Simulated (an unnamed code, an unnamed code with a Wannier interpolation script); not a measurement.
Rows from a G0W0 calculation on K2PtBr6 (Fm-3m) (unnamed code; G0W0 on LDA, plane waves, PAW; PAW set soft_1; 2×2×2 mesh, 726 empty bands, screening to 110 eV, PAW set soft_1 files), in eV. Spin-orbit coupling is left out.

The database entry behind the starting cell is an old determination (1931), so it need not match the best structure at ambient conditions.

```csv
row,k,band,start,Σx,Σc at the solution,Vxc
A,Γ,c1,5.279,-17.971,-3.317,-22.142
B,"(0.000, -0.500, -0.500)",c1,3.955,-16.459,-2.908,-20.224
C,Γ,v1,3.056,-20.392,2.690,-16.858
D,"(0.000, -0.500, -0.500)",v2,2.803,-24.425,3.359,-20.362
E,"(0.000, -0.500, -0.500)",v1,3.030,-20.314,2.685,-16.787
F,"(0.000, -0.500, -0.500)",c2,5.263,-17.936,-3.312,-22.103
```

Work out each quasiparticle level and how far it moved.

The quasiparticle equation reads E = start + Σx + Σc(E) − Vxc.

```csv
row,E (eV),shift (eV)
A,6.133,+0.854
B,4.812,+0.857
C,2.212,−0.844
D,2.099,−0.704
E,2.188,−0.842
F,6.118,+0.855
```

Limits: not at the basis limit; no spin polarisation; d states lean on the start; no spin-orbit coupling; coarse k mesh.

Cost of the run (unnamed code, G0W0, LDA, K2PtBr6, 9 atoms, k-mesh 2×2×2, cutoff 420 eV, 726 empty bands, screening cutoff 110 eV, contour deformation): 2.3 min of wall time on 4 threads of Arm Neoverse V2, shared host.

[Paths, hosts, dates, memory and timing lines, banners, echoed tables and standing remarks are left out of the program output.]

[Logs are printed without paths, hosts, clocks, repeated set-up lines and the standing remarks that a program may print on its own settings, such as how far it seeks lower states.]

[Runs of the session that timed out or met a known fault of the program may be left out.]

[Hosts, paths, dates, database ids (printed as entryN), source tags and the programs' standing remarks are cut or masked in the printed files.]
